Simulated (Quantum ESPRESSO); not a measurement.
# GaP (F-43m): what a setting does to the phonons, part 3 of 3

Aim: how the phonons of GaP (F-43m) move with one setting, and at what cost.

Quantum ESPRESSO 7.5; DFT LDA, scalar-relativistic, plane waves, PseudoDojo norm-conserving pseudopotentials.

So far. Step 6 (Zone-centre analysis): The rule moves no optical mode by more than 0.1 cm⁻¹. Step 7 (Modes along a direction of q (1 0 0)): The field moves one mode, from 365 to 395 cm⁻¹; the others stay. The relaxed cell has a = 5.387 Å (conventional setting).

### Step 11. Linear response at Γ, k mesh 3×3×3

It starts from a fresh copy of the ground state of step 10.

The input, ph.in:

```
phonons
&inputph
   prefix = 'x'
   outdir = './tmp'
   fildyn = 's.dyn'
   tr2_ph = 1.0d-18
   epsil = .true.
/
0.000000000000 0.000000000000 0.000000000000
```

The run is started by

```sh
OMP_NUM_THREADS=1 mpirun -n 4 ph.x -nk 4 -in ph.in > ph.out
```

The log of the run:

```text
[banners, grids, parts of the stress and lines that vanish by symmetry left out]
[banner, memory and clock lines left out]
Program PHONON v.7.5

[...]
Exchange-correlation= PW
                           (   1   4   0   0   0   0   0)
[...]
kinetic-energy cut-off    =      80.0000  Ry
     charge density cut-off    =     320.0000  Ry
     convergence threshold     =      1.0E-18
[...]
Exchange-correlation= PW
                           (   1   4   0   0   0   0   0)
[...]
q = (   0.0000000   0.0000000   0.0000000 )
     25 Sym.Ops. (with q -> -q+G )
     G cutoff =  840.1491  (  25605 G-vectors)     FFT grid: ( 45, 45, 45)
     number of k points=     4
[...]
Mode symmetry, T_d (-43m)  point group:
[...]
Dielectric constant
[...]
End of electric fields calculation
          Dielectric constant in cartesian axis
          (      30.939519695       0.000000000      -0.000000000 )
[...]
Ey  (       -0.00000        1.74824        0.00000 )
      Ez  (        0.00000        0.00000        1.74824 )
           atom    2  P     Mean Z*:       -5.75874
      Ex  (       -5.75874       -0.00000        0.00000 )
      Ey  (       -0.00000       -5.75874       -0.00000 )
      Ez  (        0.00000       -0.00000       -5.75874 )
          Effective charges Sum: Mean:       -4.01050
[...]
Effective charges (d Force / dE) in cartesian axis with asr applied:
           atom    1  Ga    Mean Z*:        3.75349
[...]
atom    2  P     Mean Z*:       -3.75349
[...]
q = (    0.000000000   0.000000000   0.000000000 )
[...]
freq (    1) =       0.048238 [THz] =       1.609049 [cm-1]
     freq (    2) =       0.048238 [THz] =       1.609049 [cm-1]
     freq (    3) =       0.048238 [THz] =       1.609049 [cm-1]
     freq (    4) =      11.144168 [THz] =     371.729418 [cm-1]
     freq (    5) =      11.144168 [THz] =     371.729418 [cm-1]
     freq (    6) =      11.144168 [THz] =     371.729418 [cm-1]
[...]
Mode symmetry, T_d (-43m)  point group:
     freq (   1-   3) =          1.6  [cm-1]   --> T_2  G_15 P_4   I+R
     freq (   4-   6) =        371.7  [cm-1]   --> T_2  G_15 P_4   I+R
```

Run time: 20 s. Hardware: 4 MPI ranks of Intel Xeon Platinum 8488C (Sapphire Rapids), shared host; 79 s of CPU time.

### Step 12. Self-consistent run for the response, k mesh 4×4×4

The input, scf.in:

```
&control
   calculation = 'scf'
   prefix = 'x'
   outdir = './tmp'
   pseudo_dir = './pseudo'
   tprnfor = .true.
   tstress = .true.
/
&system
   ibrav = 2
   celldm(1) = 10.1808274
   nat = 2
   ntyp = 2
   ecutwfc = 80.0
   occupations = 'fixed'
   nbnd = 11
/
&electrons
   conv_thr = 1.0d-12
   mixing_beta = 0.7
   electron_maxstep = 100
/
ATOMIC_SPECIES
 Ga     69.7230  Ga.upf
 P      30.9738  P.upf
ATOMIC_POSITIONS crystal
 Ga     0.000000000   0.000000000   0.000000000
 P      0.250000000   0.250000000   0.250000000
K_POINTS automatic
 4 4 4 0 0 0
```

The run is started by

```sh
OMP_NUM_THREADS=1 mpirun -n 4 pw.x -nk 4 -in scf.in > scf.out
```

The log of the run:

```text
[banners, grids, parts of the stress and lines that vanish by symmetry left out]
[banner, memory and clock lines left out]
Program PWSCF v.7.5

[...]
kinetic-energy cutoff     =      80.0000  Ry
     charge density cutoff     =     320.0000  Ry
     scf convergence threshold =      1.0E-12
[...]
Exchange-correlation= SLA  PW   NOGX NOGC
                           (   1   4   0   0   0   0   0)
[...]
24 Sym. Ops. (no inversion) found
[...]
number of k points=     8
[...]
End of self-consistent calculation
[...]
highest occupied, lowest unoccupied level (ev):     7.8730    9.2721
!    total energy              =    -166.68728176 Ry
[...]
convergence has been achieved in   9 iterations
[...]
atom    1 type  1   force =    -0.00000000   -0.00000000    0.00000000
     atom    2 type  2   force =    -0.00000000   -0.00000000    0.00000000
     Total force =     0.000000     Total SCF correction =     0.000000
[...]
total   stress  (Ry/bohr**3)                   (kbar)     P=        4.25
[...]
XML data file, charge density, pseudopotentials, collected wavefunctions
```

It took 2.5 s on 4 MPI ranks.

### Step 13. Linear response at Γ, k mesh 4×4×4

It starts from a fresh copy of the ground state of step 12.

ph.in is that of step 11.

The run is started by

```sh
OMP_NUM_THREADS=1 mpirun -n 4 ph.x -nk 4 -in ph.in > ph.out
```

The log of the run:

```text
[banners, grids, parts of the stress and lines that vanish by symmetry left out]
[banner, memory and clock lines left out]
Program PHONON v.7.5

[...]
Exchange-correlation= PW
                           (   1   4   0   0   0   0   0)
[...]
kinetic-energy cut-off    =      80.0000  Ry
     charge density cut-off    =     320.0000  Ry
     convergence threshold     =      1.0E-18
[...]
Exchange-correlation= PW
                           (   1   4   0   0   0   0   0)
[...]
q = (   0.0000000   0.0000000   0.0000000 )
     25 Sym.Ops. (with q -> -q+G )
     G cutoff =  840.1491  (  25605 G-vectors)     FFT grid: ( 45, 45, 45)
     number of k points=     8
[...]
Mode symmetry, T_d (-43m)  point group:
[...]
Dielectric constant
[...]
End of electric fields calculation
          Dielectric constant in cartesian axis
          (      20.268885820       0.000000000       0.000000000 )
[...]
Ey  (        0.00000        1.91955        0.00000 )
      Ez  (        0.00000        0.00000        1.91955 )
           atom    2  P     Mean Z*:       -3.75292
      Ex  (       -3.75292       -0.00000       -0.00000 )
      Ey  (        0.00000       -3.75292        0.00000 )
      Ez  (       -0.00000       -0.00000       -3.75292 )
          Effective charges Sum: Mean:       -1.83337
[...]
Effective charges (d Force / dE) in cartesian axis with asr applied:
           atom    1  Ga    Mean Z*:        2.83623
[...]
atom    2  P     Mean Z*:       -2.83623
[...]
q = (    0.000000000   0.000000000   0.000000000 )
[...]
freq (    1) =       0.081763 [THz] =       2.727327 [cm-1]
     freq (    2) =       0.081763 [THz] =       2.727327 [cm-1]
     freq (    3) =       0.081763 [THz] =       2.727327 [cm-1]
     freq (    4) =      11.026669 [THz] =     367.810071 [cm-1]
     freq (    5) =      11.026669 [THz] =     367.810071 [cm-1]
     freq (    6) =      11.026669 [THz] =     367.810071 [cm-1]
[...]
Mode symmetry, T_d (-43m)  point group:
     freq (   1-   3) =          2.7  [cm-1]   --> T_2  G_15 P_4   I+R
     freq (   4-   6) =        367.8  [cm-1]   --> T_2  G_15 P_4   I+R
```

The job ended after 37 s (4 MPI ranks).

### Step 14. Ground state, k mesh 6×6×6

scf.in, as its differences from that of step 12:

```diff
@@ -29,2 +29,2 @@
 K_POINTS automatic
- 4 4 4 0 0 0
+ 6 6 6 0 0 0
```

The run is started by

```sh
OMP_NUM_THREADS=1 mpirun -n 4 pw.x -nk 4 -in scf.in > scf.out
```

The log of the run:

```text
[banners, grids, parts of the stress and lines that vanish by symmetry left out]
[banner, memory and clock lines left out]
Program PWSCF v.7.5

[...]
kinetic-energy cutoff     =      80.0000  Ry
     charge density cutoff     =     320.0000  Ry
     scf convergence threshold =      1.0E-12
[...]
Exchange-correlation= SLA  PW   NOGX NOGC
                           (   1   4   0   0   0   0   0)
[...]
24 Sym. Ops. (no inversion) found
[...]
number of k points=    16
[...]
End of self-consistent calculation
[...]
highest occupied, lowest unoccupied level (ev):     7.8320    9.2642
!    total energy              =    -166.69752643 Ry
[...]
convergence has been achieved in  11 iterations
[...]
atom    1 type  1   force =     0.00000000    0.00000000    0.00000000
     atom    2 type  2   force =     0.00000000    0.00000000    0.00000000
     Total force =     0.000000     Total SCF correction =     0.000000
[...]
total   stress  (Ry/bohr**3)                   (kbar)     P=        0.01
[...]
XML data file, charge density, pseudopotentials, collected wavefunctions
```

Elapsed: 4 s, on 4 MPI ranks; 15 s of CPU time.

### Step 15. Zone-centre response, k mesh 6×6×6

It starts from a fresh copy of the ground state of step 14.

ph.in is that of step 13.

The run is started by

```sh
OMP_NUM_THREADS=1 mpirun -n 4 ph.x -nk 4 -in ph.in > ph.out
```

The log of the run:

```text
[banners, grids, parts of the stress and lines that vanish by symmetry left out]
[banner, memory and clock lines left out]
Program PHONON v.7.5

[...]
Exchange-correlation= PW
                           (   1   4   0   0   0   0   0)
[...]
kinetic-energy cut-off    =      80.0000  Ry
     charge density cut-off    =     320.0000  Ry
     convergence threshold     =      1.0E-18
[...]
Exchange-correlation= PW
                           (   1   4   0   0   0   0   0)
[...]
q = (   0.0000000   0.0000000   0.0000000 )
     25 Sym.Ops. (with q -> -q+G )
     G cutoff =  840.1491  (  25605 G-vectors)     FFT grid: ( 45, 45, 45)
     number of k points=    16
[...]
Mode symmetry, T_d (-43m)  point group:
[...]
Dielectric constant
[...]
End of electric fields calculation
          Dielectric constant in cartesian axis
          (      13.443015533       0.000000000       0.000000000 )
[...]
Ey  (       -0.00000        2.02133        0.00000 )
      Ez  (        0.00000        0.00000        2.02133 )
           atom    2  P     Mean Z*:       -2.46504
      Ex  (       -2.46504       -0.00000       -0.00000 )
      Ey  (       -0.00000       -2.46504       -0.00000 )
      Ez  (       -0.00000       -0.00000       -2.46504 )
          Effective charges Sum: Mean:       -0.44372
[...]
Effective charges (d Force / dE) in cartesian axis with asr applied:
           atom    1  Ga    Mean Z*:        2.24318
[...]
atom    2  P     Mean Z*:       -2.24318
[...]
q = (    0.000000000   0.000000000   0.000000000 )
[...]
freq (    1) =       0.086221 [THz] =       2.876011 [cm-1]
     freq (    2) =       0.086221 [THz] =       2.876011 [cm-1]
     freq (    3) =       0.086221 [THz] =       2.876011 [cm-1]
     freq (    4) =      10.960806 [THz] =     365.613125 [cm-1]
     freq (    5) =      10.960806 [THz] =     365.613125 [cm-1]
     freq (    6) =      10.960806 [THz] =     365.613125 [cm-1]
[...]
Mode symmetry, T_d (-43m)  point group:
     freq (   1-   3) =          2.9  [cm-1]   --> T_2  G_15 P_4   I+R
     freq (   4-   6) =        365.6  [cm-1]   --> T_2  G_15 P_4   I+R
```

The job ended after 72 s (4 MPI ranks; 4.8 min of CPU time).

### Step 16. Linear response at Γ, k mesh 8×8×8

It starts from a fresh copy of the ground state of step 4.

ph.in is that of step 15.

The log of the run:

```text
[banners, grids, parts of the stress and lines that vanish by symmetry left out]
[banner, memory and clock lines left out]
Program PHONON v.7.5

[...]
Exchange-correlation= PW
                           (   1   4   0   0   0   0   0)
[...]
kinetic-energy cut-off    =      80.0000  Ry
     charge density cut-off    =     320.0000  Ry
     convergence threshold     =      1.0E-18
[...]
Exchange-correlation= PW
                           (   1   4   0   0   0   0   0)
[...]
q = (   0.0000000   0.0000000   0.0000000 )
     25 Sym.Ops. (with q -> -q+G )
     G cutoff =  840.1491  (  25605 G-vectors)     FFT grid: ( 45, 45, 45)
     number of k points=    29
[...]
Mode symmetry, T_d (-43m)  point group:
[...]
Dielectric constant
[...]
End of electric fields calculation
          Dielectric constant in cartesian axis
          (      11.587912898       0.000000000       0.000000000 )
[...]
Ey  (        0.00000        2.04106        0.00000 )
      Ez  (       -0.00000        0.00000        2.04106 )
           atom    2  P     Mean Z*:       -2.16062
      Ex  (       -2.16062        0.00000       -0.00000 )
      Ey  (        0.00000       -2.16062        0.00000 )
      Ez  (       -0.00000       -0.00000       -2.16062 )
          Effective charges Sum: Mean:       -0.11956
[...]
Effective charges (d Force / dE) in cartesian axis with asr applied:
           atom    1  Ga    Mean Z*:        2.10084
[...]
atom    2  P     Mean Z*:       -2.10084
[...]
q = (    0.000000000   0.000000000   0.000000000 )
[...]
freq (    1) =       0.088613 [THz] =       2.955815 [cm-1]
     freq (    2) =       0.088613 [THz] =       2.955815 [cm-1]
     freq (    3) =       0.088613 [THz] =       2.955815 [cm-1]
     freq (    4) =      10.949886 [THz] =     365.248892 [cm-1]
     freq (    5) =      10.949886 [THz] =     365.248892 [cm-1]
     freq (    6) =      10.949886 [THz] =     365.248892 [cm-1]
[...]
Mode symmetry, T_d (-43m)  point group:
     freq (   1-   3) =          3.0  [cm-1]   --> T_2  G_15 P_4   I+R
     freq (   4-   6) =        365.2  [cm-1]   --> T_2  G_15 P_4   I+R
```

Wall time 2.3 min (4 MPI ranks).

The highest optical mode without the LO-TO term lies at 365.2 cm⁻¹, -0.4 from the run before.

### Step 17. Ground state, k mesh 12×12×12

scf.in, as its differences from that of step 14:

```diff
@@ -29,2 +29,2 @@
 K_POINTS automatic
- 6 6 6 0 0 0
+ 12 12 12 0 0 0
```

The run is started by

```sh
OMP_NUM_THREADS=1 mpirun -n 4 pw.x -nk 4 -in scf.in > scf.out
```

The log of the run:

```text
[banners, grids, parts of the stress and lines that vanish by symmetry left out]
[banner, memory and clock lines left out]
Program PWSCF v.7.5

[...]
kinetic-energy cutoff     =      80.0000  Ry
     charge density cutoff     =     320.0000  Ry
     scf convergence threshold =      1.0E-12
[...]
Exchange-correlation= SLA  PW   NOGX NOGC
                           (   1   4   0   0   0   0   0)
[...]
24 Sym. Ops. (no inversion) found
[...]
number of k points=    72
[...]
c_bands:  1 eigenvalues not converged
[...]
End of self-consistent calculation
[...]
highest occupied, lowest unoccupied level (ev):     7.8235    9.2164
!    total energy              =    -166.69887525 Ry
[...]
convergence has been achieved in   9 iterations
[...]
atom    1 type  1   force =     0.00000000    0.00000000    0.00000000
     atom    2 type  2   force =     0.00000000    0.00000000    0.00000000
     Total force =     0.000000     Total SCF correction =     0.000000
[...]
total   stress  (Ry/bohr**3)                   (kbar)     P=       -0.25
[...]
XML data file, charge density, pseudopotentials, collected wavefunctions
```

Run time: 12 s. Hardware: 4 MPI ranks; 47 s of CPU time.

### Step 18. Zone-centre response, k mesh 12×12×12

It starts from a fresh copy of the ground state of step 17.

ph.in is that of step 16.

The run is started by

```sh
OMP_NUM_THREADS=1 mpirun -n 4 ph.x -nk 4 -in ph.in > ph.out
```

The log of the run:

```text
[banners, grids, parts of the stress and lines that vanish by symmetry left out]
[banner, memory and clock lines left out]
Program PHONON v.7.5

[...]
Exchange-correlation= PW
                           (   1   4   0   0   0   0   0)
[...]
kinetic-energy cut-off    =      80.0000  Ry
     charge density cut-off    =     320.0000  Ry
     convergence threshold     =      1.0E-18
[...]
Exchange-correlation= PW
                           (   1   4   0   0   0   0   0)
[...]
q = (   0.0000000   0.0000000   0.0000000 )
     25 Sym.Ops. (with q -> -q+G )
     G cutoff =  840.1491  (  25605 G-vectors)     FFT grid: ( 45, 45, 45)
     number of k points=    72
[...]
Mode symmetry, T_d (-43m)  point group:
[...]
Dielectric constant
[...]
End of electric fields calculation
          Dielectric constant in cartesian axis
          (      10.790755439       0.000000000       0.000000000 )
[...]
Ey  (       -0.00000        2.04581        0.00000 )
      Ez  (       -0.00000        0.00000        2.04581 )
           atom    2  P     Mean Z*:       -2.05642
      Ex  (       -2.05642        0.00000        0.00000 )
      Ey  (        0.00000       -2.05642       -0.00000 )
      Ez  (        0.00000       -0.00000       -2.05642 )
          Effective charges Sum: Mean:       -0.01061
[...]
Effective charges (d Force / dE) in cartesian axis with asr applied:
           atom    1  Ga    Mean Z*:        2.05111
[...]
atom    2  P     Mean Z*:       -2.05111
[...]
q = (    0.000000000   0.000000000   0.000000000 )
[...]
freq (    1) =      -0.085921 [THz] =      -2.866021 [cm-1]
     freq (    2) =      -0.085921 [THz] =      -2.866021 [cm-1]
     freq (    3) =      -0.085921 [THz] =      -2.866021 [cm-1]
     freq (    4) =      10.946368 [THz] =     365.131521 [cm-1]
     freq (    5) =      10.946368 [THz] =     365.131521 [cm-1]
     freq (    6) =      10.946368 [THz] =     365.131521 [cm-1]
[...]
Mode symmetry, T_d (-43m)  point group:
     freq (   1-   3) =         -2.9  [cm-1]   --> T_2  G_15 P_4   I+R
     freq (   4-   6) =        365.1  [cm-1]   --> T_2  G_15 P_4   I+R
```

Wall time 4.9 min (4 MPI ranks).

The highest optical mode without the LO-TO term lies at 365.1 cm⁻¹, -0.1 from the run before.

### Step 19. The series together: k divisions

No sum rule. Series, by row:

```csv
k divisions (longest),mode 1 (cm⁻¹),mode 2 (cm⁻¹),mode 3 (cm⁻¹),mode 4 (cm⁻¹),mode 5 (cm⁻¹),mode 6 (cm⁻¹),mean ε∞,pressure (GPa),CPU time (s)
2,-1.8,-1.8,-1.8,381.5,381.5,381.5,63.99,7.28,115.6
3,1.61,1.61,1.61,371.7,371.7,371.7,30.94,1.63,85.3
4,2.73,2.73,2.73,367.8,367.8,367.8,20.27,0.42,155.9
6,2.88,2.88,2.88,365.6,365.6,365.6,13.44,0,301.9
8,2.96,2.96,2.96,365.2,365.2,365.2,11.59,-0.03,574.4
12,-2.87,-2.87,-2.87,365.1,365.1,365.1,10.79,-0.03,1232
```

Shifts of the modes along the series. Frequency less that of the tightest run, optical mode 1 against k divisions:

```csv
k divisions,"frequency less that of the tightest run, optical mode 1 (cm⁻¹)"
2.00,16.4
3.00,6.6
4.00,2.68
6.00,0.48
8.00,0.12
12.00,0
```

The optical modes lie up to 16.4 cm⁻¹ from the reference run of the series, and 0.12 cm⁻¹ in the run next to it. These are the frequencies of ph.x before the sum rule.

### Step 20. Summary of results

```json
{
  "space group after relaxation": "F-43m",
  "volume per atom": "19.5 Å³",
  "gap on the k-mesh": "1.44 eV",
  "highest optical zone-centre mode (no LO-TO term)": "365.2 cm⁻¹",
  "highest mode moved by the LO-TO term (probably not converged in the k mesh)": "394.7 cm⁻¹",
  "mean high-frequency dielectric constant (probably not converged in the k mesh)": "11.6",
  "largest Born charge in size (third of the trace) (probably not converged in the k mesh)": "2.16 e",
  "mean static dielectric constant (probably not converged in the k mesh)": "13.5",
  "imaginary optical modes at the zone centre (no q mesh in this session)": "none",
  "shift between the two tightest values of k divisions": "0.12 cm⁻¹"
}
```

The step to the tightest k divisions moves no mode (acoustic ones at Γ apart) by more than 0.15 cm⁻¹, and from k divisions 6 on these modes hold within 1 cm⁻¹ of the tightest run. Over the series in k divisions the highest listed mode runs from 365.1 to 381.5 cm⁻¹ and the CPU time spans a factor of 14. At the LDA level the optical modes of GaP (F-43m) at the zone centre (no LO-TO term) lie at 365 cm⁻¹. Along the directions run, the highest mode that the macroscopic field moves lies at 395 cm⁻¹. Lattice motion raises the mean dielectric constant from 11.59 to 13.53. The Born charges miss their sum rule by 0.12 e, a sign that the k mesh or the cutoff is short for the field response. ε∞, the Born charges and what follows from them are probably not converged in the k mesh. The Lyddane-Sachs-Teller relation holds: (ωLO/ωTO)² is 1.17 and ε₀/ε∞ is 1.17. These are harmonic frequencies at zero temperature: anharmonic shifts and linewidths and thermal expansion are left out.

Calculation against experiment:

```
                         quantity  measured  LDA PseudoDojo norm-conserving, Quantum ESPRESSO
   Raman mode, TO at Gamma (cm⁻¹)     367.3                                      365 (-0.6 %)
infrared mode, TO at Gamma (cm⁻¹)     366.3                                      365 (-0.3 %)
```

Measured values from arxiv:2105.06662 (2021).

How well it matches: The Raman mode is off by -0.6 %: good agreement. The infrared mode is off by -0.3 %: good agreement. The grades are ours: good and fair within 3 and 7 % for the Raman mode and 3 and 7 % for the infrared mode. Zero-point motion and thermal expansion (measured at up to 300 K) are not in the computed Raman mode and infrared mode. Limits of convergence are named above.

[Host names and launcher messages were left out of these logs when they were recorded.]

[Logs are printed without paths, hosts, clocks, repeated set-up lines and the standing remarks that a program may print on its own settings, such as how far it seeks lower states.]

[Hosts, paths, dates, database ids (printed as entryN), source tags and the programs' standing remarks are cut or masked in the printed files.]
